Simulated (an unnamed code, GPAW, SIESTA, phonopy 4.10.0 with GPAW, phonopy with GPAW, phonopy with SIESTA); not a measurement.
**MgS (Niningerite): zone-centre modes from displaced atoms**

Wanted: relaxed cell and Γ modes of MgS (Niningerite), from more than one program.

Calculated with the unnamed code; DFT LDA, scalar-relativistic, plane waves, PAW (first level).

Report form: the programs' logs are mostly left out.

### Step 1. The structure

Symmetry: Fm-3m, No. 225, cubic system. Conventional cell: a = 5.203 Å, b = 5.203 Å, c = 5.203 Å, α = 90.00°, β = 90.00°, γ = 90.00°. Mg has 6 S at 2.60 Å nearest. S has 6 Mg at 2.60 Å nearest. Farther neighbours and most contacts between anions are not listed.

### Step 2. A first look

A cheap run with smearing and empty bands tells whether the crystal has a gap, which sets the smearing width and the k meshes later on.

input.yaml reads:

```yaml
crystal:
  lattice:
    - [0.0, 2.60165, 2.60165]
    - [2.60165, 0.0, 2.60165]
    - [2.60165, 2.60165, 0.0]
  atoms:
    - { symbol: Mg, position: [0.0, 0.0, 0.0] }
    - { symbol: S, position: [0.5, 0.5, 0.5] }
kpoints:
  mp_grid: { grid: [6, 6, 6] }
hamiltonian:
  xc: lda
scf:
  occupations: { method: gaussian, width: 0.1 }
output:
  forces: true
  stress: true
  eigenvalues: true
```

Run with:

```console
$ dft run input.yaml --threads 4 --pin off --max-ram 9216MiB --backend cpu --events-out ev --progress --plain --runs-dir out
```

Run time: 0.5 s. Hardware: 4 threads of Arm Neoverse N1, shared host; peak memory 0.25 GiB.

Numbers from this step:

| Quantity | Value |
| --- | --- |
| pressure | -3.252 GPa |
| gap on the k-mesh | 2.557 eV |
| volume per atom | 17.61 Å³ |

A gap of 2.6 eV opens on this mesh, so the crystal is taken as an insulator; the start stands at -3.3 GPa.

### Step 3. Relaxation

Harmonic phonons need atoms free of forces, and the cell at zero pressure is wanted, so the reference level first brings cell and atoms to rest.

input.yaml, the sections that differ from step 2:

```yaml
kpoints:
  mp_grid: { grid: [8, 8, 8] }
scf:
  occupations: { method: gaussian, width: 0.02 }
relax:
  adjacent_minimum: "off"
  f_tol: 0.005
  max_steps: 80
  cell: { stress_tol: 0.05 }
# crystal, hamiltonian, output: as in step 2
```

Elapsed: 2.4 s, on 4 threads; peak memory 0.28 GiB.

The steps of the relaxation:

```csv
step,energy less that of the first step (eV),largest force component (eV/Å),pressure (GPa),volume (Å³)
1,0.0000,0.0000,-3.28,35.22
2,-0.0154,0.0000,-0.55,33.96
3,-0.0158,0.0000,0.04,33.72
4*,-0.0157,0.0000,0.04,33.72
```

Relaxation steps marked * repeat the geometry before them on a plane-wave basis chosen anew for their cell, so energy and pressure can jump there.

Forces are held to the 48 operations that the run works with; a distortion that breaks them can't arise in this run.

| conventional cell, symmetrised | before | after | change |
| --- | --- | --- | --- |
| a (Å) | 5.203 | 5.128 | -1.4 % |
| b (Å) | 5.203 | 5.128 | -1.4 % |
| c (Å) | 5.203 | 5.128 | -1.4 % |
| volume (Å³/atom) | 17.61 | 16.86 | -4.3 % |

Final coordinates:

```cif
data_structure
_symmetry_space_group_name_H-M 'P 1'
_symmetry_Int_Tables_number 1
_cell_length_a 3.6263
_cell_length_b 3.6263
_cell_length_c 3.6263
_cell_angle_alpha 60.000
_cell_angle_beta 60.000
_cell_angle_gamma 60.000
_cell_volume 33.72
loop_
_atom_site_label
_atom_site_type_symbol
_atom_site_fract_x
_atom_site_fract_y
_atom_site_fract_z
_atom_site_occupancy
Mg1 Mg 0.00000 0.00000 0.00000 1
S2 S 0.50000 0.50000 0.50000 1
```

Numbers from this step:

```yaml
pressure: 0.03809 GPa
gap_on_the_k_mesh: 2.649 eV
volume_per_atom: 16.86 Å³
```

### Step 4. Tight relaxation

Linear response wants forces and stress near zero, so the relaxation is tightened. Mesh or smearing change with it, which can move the cell a little.

input.yaml, the sections that differ from step 3:

```yaml
crystal:
  lattice:
    - [0.0, 2.5642154057, 2.5642154057]
    - [2.5642154057, 0.0, 2.5642154057]
    - [2.5642154057, 2.5642154057, 0.0]
  atoms:
    - { symbol: Mg, position: [0.0, 0.0, 0.0] }
    - { symbol: S, position: [0.5, 0.5, 0.5] }
scf:
  occupations: { method: fixed }
relax:
  adjacent_minimum: "off"
  f_tol: 0.001
  max_steps: 60
  cell: { stress_tol: 0.01 }
# kpoints, hamiltonian, output: as in step 3
```

Run time: 1.7 s. Hardware: 4 threads; peak memory 0.27 GiB; 4.5 s of CPU time.

Little changed from the start: no atom moved by 0.005 Å and no cell edge by 0.1 %.

Worked out from the results:

| Property | Result |
| --- | --- |
| pressure | 0.008612 GPa |
| gap on the k-mesh | 2.648 eV |
| volume per atom | 16.87 Å³ |

The pressure is down to 0.009 GPa, small enough for phonons.

### Step 5. Reference phonons by linear response

Linear response needs no supercell and no finite shift, so it serves as the reference. The response to a field is asked too, for the Born charges and infrared strengths.

input.yaml, the sections that differ from step 4:

```yaml
crystal:
  lattice:
    - [0.0, 2.5645181562, 2.5645181562]
    - [2.5645181562, 0.0, 2.5645181562]
    - [2.5645181562, 2.5645181562, 0.0]
  atoms:
    - { symbol: Mg, position: [0.0, 0.0, 0.0] }
    - { symbol: S, position: [0.5, 0.5, 0.5] }
output:
  eigenvalues: true
phonons:
  method: dfpt
  dielectric: true
  rigid_motions: translations
# kpoints, hamiltonian, scf: as in step 4
# relax: removed
```

The job ended after 12 s (4 threads; peak memory 0.38 GiB; 43 s of CPU time).

Worked out from the results:

| Item | Value |
| --- | --- |
| sum-rule residual before enforcement | 2.81e-5 eV/Å² |
| miss of the charge sum rule | 6.68e-5 e |
| estimated error of the dielectric tensor | 0.01395 |
| estimated error of the Born charges | 0.01051 e |
| highest optical zone-centre mode (no LO-TO term) | 251.9 cm⁻¹ |
| lowest optical zone-centre mode | 251.9 cm⁻¹ |
| mean high-frequency dielectric constant | 5.586 |
| largest Born charge in size (third of the trace) | 2.295 e |
| mean static dielectric constant | 14.34 |
| highest mode moved by the LO-TO term | 403.6 cm⁻¹ |

No LO-TO term; unit eigenvectors of the mass-weighted matrix. Modes at Γ, with each element's share of the kinetic energy:

```
mode  frequency (cm⁻¹)  symmetry  Mg %  S %
   1               0.0       T1u    43   57
   2               0.0       T1u    43   57
   3               0.0       T1u    43   57
   4             251.9       T1u    57   43
   5             251.9       T1u    57   43
   6             251.9       T1u    57   43
```

Displacements in mode 4 (251.9 cm⁻¹), the largest set to 1:
```
Mg1  0.00  0.00  1.00
S2   0.00  0.00 -0.76
```

Transverse modes. Infrared lines, with heights relative to the strongest:

```
position (cm⁻¹)  label  IR intensity ((D/Å)²/amu), degenerate modes summed, relative
            252    T1u                                                           100
```

The lowest optical mode at Γ lies at 252 cm⁻¹.

### Step 6. The level's own cell, GPAW LDA

A level has its own equilibrium cell, which is sought here; levels that aren't relaxed below take the first one's cell. Plane waves don't move with the atoms and converge with the cutoff; the PAW setups add fixed atomic parts.

This step: DFT LDA, scalar-relativistic, plane waves, GPAW PAW setups (GPAW 26.7.0).

relax.py reads:

```python
import os
import numpy as np
from ase.io import read, write
from gpaw import GPAW, PW, FermiDirac
from ase.constraints import FixSymmetry
from ase.optimize import BFGS
from ase.filters import FrechetCellFilter

def calculator(label):
    return GPAW(mode=PW(850), xc='LDA', kpts={'size': (8, 8, 8), 'gamma': True}, occupations=FermiDirac(0.01),
                convergence={'forces': 1e-4, 'density': 1e-7}, maxiter=200, txt=label + '.txt')

atoms = read('POSCAR')
atoms.set_constraint(FixSymmetry(atoms, symprec=1e-3))
atoms.calc = calculator('relax')
opt = BFGS(FrechetCellFilter(atoms), trajectory='relax.traj')
if not opt.run(fmax=0.002, steps=80):
    raise RuntimeError('relaxation not converged')
print('cell', atoms.cell.cellpar().round(4), 'volume per atom', round(atoms.get_volume() / len(atoms), 4))
```

POSCAR reads:

```
Mg S 
 1.0000000000000000
    -0.0000000000000000    2.5645181562028325    2.5645181562028325
     2.5645181562028325   -0.0000000000000000    2.5645181562028325
     2.5645181562028325    2.5645181562028325   -0.0000000000000000
 Mg  S  
   1   1
Direct
 -0.0000000000000000  0.0000000000000000  0.0000000000000000
  0.4999999999999999  0.4999999999999999  0.4999999999999999
```

Run with:

```console
$ mpirun -n 4 gpaw python relax.py
```

Little changed from the start: no atom moved by 0.005 Å and no cell edge by 0.1 %.

Numbers from this step:

```
volume per atom : 16.88 Å³
```

Its volume is 0.1 % above that of the first level. The cutoff is raised for this step, since the stress converges more slowly than the forces and a low one would shrink the cell.

### Step 7. Displaced cells, GPAW LDA (own cell)

At the zone centre all cells move alike, so single atoms of the unit cell are moved, by 0.02 Å along the few directions that symmetry leaves unlike.

forces.py reads:

```python
import os
import numpy as np
from ase.io import read, write
from gpaw import GPAW, PW, FermiDirac
from glob import glob
from ase.parallel import parprint, world

def calculator(label):
    return GPAW(mode=PW(600), xc='LDA', kpts={'size': (8, 8, 8), 'gamma': True}, occupations=FermiDirac(0.01),
                convergence={'forces': 1e-4, 'density': 1e-7}, maxiter=200, txt=label + '.txt')

forces = []
for name in sorted(glob('POSCAR-*')):
    atoms = read(name, format='vasp')
    atoms.calc = calculator(name.replace('POSCAR', 'disp'))
    forces.append(atoms.get_forces())
    parprint(name, 'energy', round(atoms.get_potential_energy(), 6), 'eV  largest force', round(float(abs(forces[-1]).max()), 5), 'eV/A', flush=True)
if world.rank == 0:
    np.save('forces.npy', np.array(forces))
```

POSCAR reads:

```
Mg S 
 1.0000000000000000
     0.0000000000000000    2.5650358999999963    2.5650358999999971
     2.5650358999999989    0.0000000000000000    2.5650358999999980
     2.5650358999999989    2.5650358999999976    0.0000000000000000
 Mg  S  
   1   1
Direct
  0.0000000000000000  0.0000000000000000  0.0000000000000000
  0.5000000000000000  0.5000000000000000  0.5000000000000000
```

displace.py reads:

```python
import phonopy
from phonopy.interface.calculator import read_crystal_structure, write_supercells_with_displacements

cell, info = read_crystal_structure('POSCAR', interface_mode='vasp')
ph = phonopy.Phonopy(cell, supercell_matrix=[1, 1, 1], primitive_matrix='P')
ph.generate_displacements(distance=0.02)
write_supercells_with_displacements('vasp', ph.supercell, ph.supercells_with_displacements)
ph.save('phonopy_disp.yaml')
print(len(ph.supercells_with_displacements), 'displaced supercells of', len(ph.supercell), 'atoms')
```

Run with:

```console
$ python displace.py
$ mpirun -n 4 gpaw python forces.py
```

Worked out from the results:

```yaml
net_force_left_over_by_displaced_cell: 0, 0 eV/Å
```

The largest force component is 0.046 eV/Å. The forces are taken at 600 eV, well under the cutoff of the relaxation, so they carry a larger basis error.

### Step 8. From forces to phonons, GPAW LDA (own cell)

Forces over shifts give the constants, symmetry fills in the rest, and the drift of the forces is removed so that the acoustic modes vanish at Γ.

phonons.py reads:

```python
import numpy as np
import phonopy

ph = phonopy.load('phonopy_disp.yaml', produce_fc=False, is_nac=False)
f = np.load('forces.npy')
ph.forces = f - f.mean(axis=1, keepdims=True)
ph.produce_force_constants()
ph.symmetrize_force_constants()
ph.run_qpoints([[0, 0, 0]])
print('THz', np.round(ph.qpoints.frequencies[0], 3))
ph.set_irreps([0, 0, 0], degeneracy_tolerance=0.05)
ph.show_irreps()
```

Run with:

```console
$ python phonons.py
```

Numbers from this step:

```
highest optical zone-centre mode (no LO-TO term) : 251.6 cm⁻¹
lowest optical zone-centre mode                  : 251.6 cm⁻¹
```

No LO-TO term; unit eigenvectors of the mass-weighted matrix. The modes at Γ (shares of kinetic energy by element, %):

| mode | frequency (cm⁻¹) | symmetry | Mg % | S % |
| --- | --- | --- | --- | --- |
| 1 | 0.0 | T1u | 43 | 57 |
| 2 | 0.0 | T1u | 43 | 57 |
| 3 | 0.0 | T1u | 43 | 57 |
| 4 | 251.6 | T1u | 57 | 43 |
| 5 | 251.6 | T1u | 57 | 43 |
| 6 | 251.6 | T1u | 57 | 43 |

The highest optical mode goes from 251.9 cm⁻¹ in the first level to 251.6 cm⁻¹, in a cell 0.1 % larger.

### Step 9. Side by side: unnamed-code LDA and GPAW LDA 600 (own cell)

Modes are matched by rank at each shared wavevector, so modes of unlike symmetry can be paired where their order differs.

Numbers from this step:

```
root-mean-square difference : 0.28 cm⁻¹
largest difference          : 0.28 cm⁻¹
```

Mode numbers are those of the first run; the acoustic modes at Γ are left out. Frequencies side by side, by row:

```
q (reciprocal lattice)  mode  unnamed LDA (cm⁻¹)  GPAW LDA 600 (own cell) (cm⁻¹)
                 0 0 0     4              251.9                           251.6
                 0 0 0     5              251.9                           251.6
                 0 0 0     6              251.9                           251.6
```

The largest difference on the solved modes is 0.28 cm⁻¹, 0.11 % of the first level's highest frequency.

### Step 10. Relaxing the cell, SIESTA LDA DZP

A level has its own equilibrium cell, which is sought here; levels that aren't relaxed below take the first one's cell. Strictly confined atomic orbitals (DZP) keep the basis small; forces then carry an error of the basis and a ripple from the real-space grid.

This step: DFT LDA, numerical atomic orbitals (DZP), PseudoDojo norm-conserving pseudopotentials converted to PSML (SIESTA 5.4.2).

relax.py reads:

```python
import os
import numpy as np
from ase.io import read, write
from ase.units import Rydberg
from ase.calculators.siesta import Siesta
from ase.calculators.siesta.parameters import Species
from ase.constraints import FixSymmetry
from ase.optimize import BFGS
from ase.filters import FrechetCellFilter

def calculator(label):
    return Siesta(label='siesta', directory=label, command='mpirun -n 4 siesta < PREFIX.fdf > PREFIX.out', xc='PW92', basis_set='DZP',
                  energy_shift=0.005 * Rydberg, mesh_cutoff=800 * Rydberg, spin='non-polarized', pseudo_path=os.path.abspath('pseudo'), symlink_pseudos=True,
                  species=[Species(symbol=e, basis_set='DZP', pseudopotential=e + '.psml') for e in ['Mg', 'S']],
                  fdf_arguments={'kgrid.MonkhorstPack': ['8 0 0 0.0', '0 8 0 0.0', '0 0 8 0.0'], 'SCF.DM.Tolerance': 1e-6, 'MaxSCFIterations': 200, 'SCF.MustConverge': True,
                                 'ElectronicTemperature': '0.01 eV', 'SCF.Mixer.Weight': 0.2, 'SCF.Mixer.History': 8, 'Diag.ParallelOverK': True,
                                 'Grid.CellSampling': ['0.5 0.5 0.0', '0.5 0.0 0.5', '0.0 0.5 0.5']})

atoms = read('POSCAR')
atoms.set_constraint(FixSymmetry(atoms, symprec=1e-3))
atoms.calc = calculator('relax')
opt = BFGS(FrechetCellFilter(atoms), trajectory='relax.traj')
if not opt.run(fmax=0.002, steps=80):
    raise RuntimeError('relaxation not converged')
print('cell', atoms.cell.cellpar().round(4), 'volume per atom', round(atoms.get_volume() / len(atoms), 4))
```

POSCAR reads:

```
Mg S 
 1.0000000000000000
    -0.0000000000000000    2.5645181562028325    2.5645181562028325
     2.5645181562028325   -0.0000000000000000    2.5645181562028325
     2.5645181562028325    2.5645181562028325   -0.0000000000000000
 Mg  S  
   1   1
Direct
 -0.0000000000000000  0.0000000000000000  0.0000000000000000
  0.4999999999999999  0.4999999999999999  0.4999999999999999
```

Run with:

```console
$ python relax.py
```

Relaxation path:

```
step  energy less that of the first step (eV)  volume (Å³)
   1                                   0.0000        33.73
   2                                  -0.0029        33.93
   3                                  -0.0080        34.71
   4                                  -0.0080        34.74
```

```
conventional cell, symmetrised  before  after  change
                         a (Å)   5.129  5.180  +1.0 %
                         b (Å)   5.129  5.180  +1.0 %
                         c (Å)   5.129  5.180  +1.0 %
              volume (Å³/atom)   16.87  17.37  +3.0 %
```

Final coordinates:

```cif
data_structure
_symmetry_space_group_name_H-M 'P 1'
_symmetry_Int_Tables_number 1
_cell_length_a 3.6626
_cell_length_b 3.6626
_cell_length_c 3.6626
_cell_angle_alpha 60.000
_cell_angle_beta 60.000
_cell_angle_gamma 60.000
_cell_volume 34.74
loop_
_atom_site_label
_atom_site_type_symbol
_atom_site_fract_x
_atom_site_fract_y
_atom_site_fract_z
_atom_site_occupancy
Mg1 Mg 0.00000 0.00000 0.00000 1
S2 S 0.50000 0.50000 0.50000 1
```

Worked out from the results:

| Item | Value |
| --- | --- |
| volume per atom | 17.37 Å³ |

Its volume is 3.0 % above that of the first level.

(Part 1 of 2 ends here.)

[Host names and launcher messages were left out of these logs when they were recorded.]

[Logs are printed without paths, hosts, clocks, repeated set-up lines and the standing remarks that a program may print on its own settings, such as how far it seeks lower states.]

[Hosts, paths, dates, database ids (printed as entryN), source tags and the programs' standing remarks are cut or masked in the printed files.]
